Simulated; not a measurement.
# B_C in C (Fd-3m), charge +1, part 2 of 2

How does the lattice of C (Fd-3m) respond to B_C at charge +1, and which states lie at the filling edge? The model is a cell of 128 host atoms with 1 C taken out and 1 B put in.

Plane-wave PAW DFT, PBEsol; relaxation and single points of a defect supercell at fixed charge in a uniform background.

So far: Set-up; Relaxation, PBEsol.

## 3. Single point on the relaxed structure

Level of this step: plane-wave PAW DFT, PBEsol; single point of a charged defect supercell on the structure relaxed with PBEsol; PAW set soft_1.

The relaxed structure is kept and the sampling changed to a 2×2×2 shifted mesh. This run also reports how far each state near the gap is spread, and the spin density at the nuclei.

The sampling is now a 2×2×2 shifted mesh.

The input, qp1_M2.point/input.yaml:

```yaml
crystal:
  checkpoint: "../qp1_M2.relax.run"
  host: checkpoint
total_charge: 1
basis:
  ecutwfc: 420
  xc_grid: 2
hamiltonian:
  xc: pbesol
  pseudopotentials: { kind: paw, paw: { folder: soft_1 }, xc_functional: pbe }
kpoints:
  mp_grid: { grid: [2, 2, 2], shift: [0.5, 0.5, 0.5] }
magnetization:
  spin_polarized: true
  initial_magnetization: 2
  spin_locking: { lock_magnetization: hard }
scf:
  occupations: { method: fermi_dirac, width: 0.01 }
  max_iter: 60
output:
  forces: true
  eigenvalues: true
  charged_corrections:
    epsilon: 5.87
    static_epsilon: 5.87
    defect_position: [0.5, 0.5, 0.5]
  eigenstates: { localisation: true }
  populations: true
  efg: {}
checkpoint:
  read: "../qp1_M2.relax.run"
  write: "../qp1_M2.point.run"
  compress: false
  write_wavefunctions: false
  write_every: 100000
```

The run is started by

```console
> dft run input.yaml --threads 4 --pin off --max-ram 7536MiB --backend cpu --events-out ev --progress --plain --runs-dir out
```

Numbers of over 12 decimals in the logs are rounded to 6 here.

Log:

```text
[...]
crystal.checkpoint: the structure is that of <dir>, a `relax` run, at its step 6: its result, under pbesol at a charge of 1 e; 128 atoms read, 0 with a starting moment; crystal.structure_sha256 for this input is
[...]
Crystal: 128 atoms, lattice volume = 718.100 Å³
Basis set: ecut = 420 eV, 14163 PW (Γ), exchange–correlation on 144×144×144 points (8 copies of the dense FFT grid, shifted against one another)
Bands: 384, of which v1, the nominal top of the filled ones, is band 255 counted from 1 (254 counted from 0)
Symmetry: 1 space group operations
[...]
k-points: 4 of 8 (time reversal used)
[...]
Starting moments: Σ|m| = 2 μB on 128 of 128 sites; this step starts from the density that it was given
[...]
SCF iter   8: F=-31491.311342 eV  HF=-31491.311342 eV  |F-HF|=6.91e-11  |Δ(HF+E_count)|=  9.90e-10  Δρ=1.15e-7 (↑8.05e-8 ↓1.15e-7)  dr2=1.55e-10  dr2_m=2.84e-11  M=2.000 μB ∫|m|=2.024 μB  ethr=1.00e-12  ⟨swp⟩=2.0  Hψ=5144  notcnv=0
SCF 1 converged in 8 iterations: F = -31491.311342 eV  dr2 = 1.55e-10
[...]
SCF converged after 8 iterations
Stability checked in part: among states of this total moment the steps that led to this state did not find it unstable. No probe was made; neither looks for a lower state of another moment (fixed_total_moment; see scf.lower_state_search)
Magnetization: 2.0000 μB (256.0000 up, 254.0000 down)
Absolute magnetization: 2.0245 μB (∫|ρ↑−ρ↓|, with the PAW one-centre terms)
[...]
Per-site moments (μB) at R_I (Å): [(0.0057306, 0.633873), (0.00637176, 0.633873), (0.0057518, 0.633650), [... 125 left out ...]
Free energy (F): -31491.311342 eV
[...]
Internal energy: -31491.311336 eV  (E = F + TS)
E sigma→0 (E₀):  -31491.311339 eV
Entropy (-TS):   -0.000006 eV (-0.000 meV/atom)
Fermi energy:    13.223299 (↑ 15.641330, ↓ 12.914381) eV
[...]
--- Forces (eV/Å), atoms counted from 1 ---
  atom   1  C     -0.04030872    -0.04360654    -0.04257049
  atom   2  C      0.04687761     0.04914106     0.05324676
  [... 50 atoms left out ...]
  atom  53  C     -0.22336351    -0.13235615    -0.13356139
  atom  54  C      0.23356529     0.25061345     0.24307826
  atom  55  C     -0.12993997    -0.15542254    -0.12060260
  [... 5 atoms left out ...]
  atom  61  C     -0.12535241    -0.12367633    -0.15299669
  [... 16 atoms left out ...]
  atom  78  C      0.25605393     0.23100785     0.25123972
  atom  79  C     -0.15794651    -0.12520135    -0.12267513
  [... 4 atoms left out ...]
  atom  84  C      0.25894115     0.25696603     0.21732364
  atom  85  B     -0.39202453    -0.37831809    -0.36801585
  atom  86  C      0.36659376     0.37005853     0.36022640
  [... 4 atoms left out ...]
  atom  91  C     -0.15535843    -0.12949601    -0.12230992
  [... 37 atoms left out ...]
  max |Σ_I F_I| component: 3.96e-6 eV/Å
--- PAW observables at the nuclei: V_zz in 10²¹ V/m², potentials from the cell's mean, atoms counted from 1 ---
  [... 104 lines on atoms farther from the defect left out ...]
  atom  53  C  V_zz =    -0.457361   η = 0.3307   by run symmetry: allowed
            electrostatic potential = -419.272753 V   contact ρ = 860.085930 e/Å³   contact ρ_s (e/Å³): all electrons -0.003421, valence +0.020398
  atom  54  C  V_zz =    -2.379506   η = 0.0469   by run symmetry: allowed
[...]
atom  55  C  V_zz =    -0.361716   η = 0.5183   by run symmetry: allowed
[...]
atom  61  C  V_zz =    -0.363451   η = 0.5189   by run symmetry: allowed
[...]
atom  78  C  V_zz =    -2.375536   η = 0.0475   by run symmetry: allowed
[...]
atom  79  C  V_zz =    -0.362464   η = 0.5238   by run symmetry: allowed
[...]
atom  84  C  V_zz =    -2.370534   η = 0.0466   by run symmetry: allowed
[...]
atom  85  B  V_zz =    -0.212434   η = 0.0428   by run symmetry: allowed
[...]
atom  86  C  V_zz =    -2.596190   η = 0.0008   by run symmetry: allowed
[...]
atom  91  C  V_zz =    -0.364319   η = 0.5246   by run symmetry: allowed
[...]
--- Charged-cell corrections in eV (Makov–Payne, q = +1.000 e, ε = 5.870) ---
[...]
E_corr1          = +0.395605  (monopole, q²α_M/2εL)
[...]
--- Band table (eV; the first three rows and the last of 8) ---
[...]
[... further k-points left out ...]
--- Löwdin populations: 128 sites ---
  site symbol       q [e]    m [muB]
     0      C      3.9790     0.0084
     1      C      3.9785     0.0097
  [... 50 atoms left out ...]
    52      C      3.9661     0.0205
    53      C      4.0518     0.0613
    54      C      3.9659     0.0229
  [... 5 atoms left out ...]
    60      C      3.9659     0.0229
  [... 16 atoms left out ...]
    77      C      4.0518     0.0614
    78      C      3.9659     0.0229
  [... 4 atoms left out ...]
    83      C      4.0517     0.0617
    84      B      3.0372     0.0834
    85      C      4.0544     0.0500
  [... 4 atoms left out ...]
    90      C      3.9659     0.0229
  [... 37 atoms left out ...]
  spilling = 0.003252 (of n_electrons = 510.000000)
```

Run time: 4.6 min. Hardware: 4 threads of Arm Neoverse V1, shared host; peak memory 5.5 GiB; 18 min of CPU time.

In the SCF lines HF is the Harris–Foulkes energy and dr2 the Hartree energy of the density residual, in eV; the loop may stop once dr2 is under the threshold and the program's other checks hold. Hψ counts applications of the Hamiltonian.

Under PBEsol at a 2×2×2 shifted mesh the largest force component on this structure is 0.39 eV/Å, so it isn't at rest in these settings.

From eigenstates.tsv, first k-point; energies on the run's zero. The participation number counts the atoms that a state is spread over, of 128; bands count from 0.

| spin | band | energy (eV) | occupation | participation | largest share on | share |
| --- | --- | --- | --- | --- | --- | --- |
| down | 248 | 12.092 | 1.00 | 92.8 | C54 | 0.02 |
| down | 249 | 12.092 | 1.00 | 92.9 | C84 | 0.02 |
| down | 250 | 12.183 | 1.00 | 62.8 | C86 | 0.07 |
| down | 251 | 12.505 | 1.00 | 58.5 | C54 | 0.07 |
| down | 252 | 12.506 | 1.00 | 58.4 | C84 | 0.07 |
| down | 253 | 12.823 | 1.00 | 76.8 | C86 | 0.06 |
| down | 254 | 13.486 | 0.00 | 87.6 | C54 | 0.04 |
| down | 255 | 13.487 | 0.00 | 87.1 | C84 | 0.04 |
| down | 256 | 18.044 | 0.00 | 124.0 | C120 | 0.01 |
| down | 257 | 18.044 | 0.00 | 124.0 | C126 | 0.01 |
| down | 258 | 18.069 | 0.00 | 123.8 | C43 | 0.01 |
| up | 250 | 12.130 | 1.00 | 63.2 | C86 | 0.07 |
| up | 251 | 12.441 | 1.00 | 63.5 | C54 | 0.07 |
| up | 252 | 12.442 | 1.00 | 63.3 | C84 | 0.06 |
| up | 253 | 12.770 | 1.00 | 86.5 | C86 | 0.05 |
| up | 254 | 13.429 | 1.00 | 96.2 | C54 | 0.04 |
| up | 255 | 13.430 | 1.00 | 95.7 | C84 | 0.04 |
| up | 256 | 18.024 | 0.00 | 124.2 | C120 | 0.01 |
| up | 257 | 18.024 | 0.00 | 124.2 | C126 | 0.01 |
| up | 258 | 18.048 | 0.00 | 124.1 | C43 | 0.01 |
| up | 259 | 18.099 | 0.00 | 120.8 | C38 | 0.01 |
| up | 260 | 18.099 | 0.00 | 120.8 | C68 | 0.01 |

Under PBEsol at the first k-point of a 2×2×2 shifted mesh, the highest filled state is spin up, spread over 96 of 128 atoms, and the lowest empty one, 0.06 eV above it, is spin down, spread over 88 of 128 atoms.

Valence electrons by atom (Löwdin), nearest atoms first, with the excess over far atoms of the same element, which can also hold differences between inequivalent host sites (the log counts sites from 0):

| atom | distance from the centre (Å) | electrons | excess |
| --- | --- | --- | --- |
| B85 | 0.01 | 3.037 | - |
| C86 | 1.57 | 4.054 | 0.076 |
| C54 | 1.58 | 4.052 | 0.074 |
| C78 | 1.59 | 4.052 | 0.074 |
| C84 | 1.59 | 4.052 | 0.074 |
| C55 | 2.51 | 3.966 | -0.012 |
| C61 | 2.51 | 3.966 | -0.012 |
| C53 | 2.52 | 3.966 | -0.012 |

The largest moments in the atoms' spheres: B85 0.04, C84 0.04, C78 0.04, C54 0.04, C86 0.03, C79 0.02 μB.

Isotropic hyperfine couplings from the contact spin densities (Fermi contact term with core polarisation, no dipolar part), the largest:

| atom | isotope | distance from the centre (Å) | contact spin density (e/Å³) | A (MHz) |
| --- | --- | --- | --- | --- |
| B85 | 11B | 0.01 | -0.0269 | -2.9 |
| C84 | 13C | 1.59 | 0.0200 | 1.7 |
| C78 | 13C | 1.59 | 0.0198 | 1.6 |
| C54 | 13C | 1.58 | 0.0196 | 1.6 |
| C86 | 13C | 1.57 | 0.0152 | 1.3 |
| C121 | 13C | 4.35 | -0.00825 | -0.7 |
| C103 | 13C | 4.35 | -0.00823 | -0.7 |
| C31 | 13C | 4.35 | -0.00822 | -0.7 |
| C89 | 13C | 4.35 | -0.00821 | -0.7 |
| C71 | 13C | 4.35 | -0.00820 | -0.7 |

From the caveats of place-levels on the PBEsol run of this state at a 2×2×2 shifted mesh, each cut to its opening words:

- charge +1 (2 μB): how wide its charge is, is not read beside other atoms or cores, and a band state would take no correction
- charge +1 (2 μB): its alignment with the host at atomic sites is doubtful: the mean over the far sites moves by +0.0665 eV from their farther parts to their nearer, more than [...]
- charge +1 (2 μB): its moments are held at its close (magnetization.spin_locking), by a field of 0.206 eV a Bohr magneton, and its energy and levels are of the state that this [...]

## 4. What came out

```
charge                                                                 : +1
total moment                                                           : 2.00 μB, locked in the input
energy over the lowest state of this charge, uncorrected               : 0.17 eV
energy gained in the first finished relaxation of this state as set up : 7.03 eV, from the randomly displaced start
largest displacement from the ideal sites                              : 0.05 Å
neighbours of B85                                                      : C 1.56, C 1.59, C 1.59, C 1.59, C 2.51, C 2.51, C 2.51, C 2.52, C 2.52, C 2.52, C 2.52, C 2.52, C 2.52, C 2.53 Å
move of B85 off its site                                               : 0.01 Å
highest filled state at the first k-point                              : spin up, spread over 96 of 128 atoms
lowest empty state at the first k-point                                : 0.06 eV above it, spin down, spread over 88 of 128 atoms
largest moment in an atom's sphere                                     : 0.04 μB on B85
```

At charge +1 the cell relaxes by 7.03 eV from its start (a figure that depends in part on that start) in its first finished relaxation; after the last one (PBEsol) atoms stand up to 0.05 Å from the ideal sites; at the first k-point the highest filled state is spread over 96 of 128 atoms and the lowest empty one lies 0.06 eV above it. place-levels (PBEsol) holds charge +1 at 0 μB (lowest) and 2 μB (0.16 eV over the lowest), and puts (+1/0) at -0.03 eV (with band filling) above the valence top, with a gap of 4.02 eV. Another run of this charge, with another spin or start, lies 0.17 eV lower under PBEsol at a 2×2×2 shifted mesh, a margin that sampling or further relaxation can turn. The energy fell by 7.033 eV from the randomly displaced start; against the sites as typed, C84 ends farthest off, by 0.05 Å, once the mean shift is taken out. Under PBEsol the spin or a carrier reads as spread out; as far as it is, those hyperfine couplings shrink as the cell grows and aren't those of a centre alone. Keep in mind: PBEsol makes the gap too small and tends to spread out bound carriers; force components of up to 0.39 eV/Å remain in a run at the final settings.

[Logs are printed without paths, hosts, clocks, repeated set-up lines and the standing remarks that a program may print on its own settings, such as how far it seeks lower states.]

[Hosts, paths, dates, database ids (printed as entryN), source tags and the programs' standing remarks are cut or masked in the printed files.]

[A defect's name tells the site on which it was built; relaxed atoms can leave that site.]

[For some hosts the program warned that the k-mesh of the response run may be too coarse for force constants and the static dielectric constant; such warnings are not shown here.]
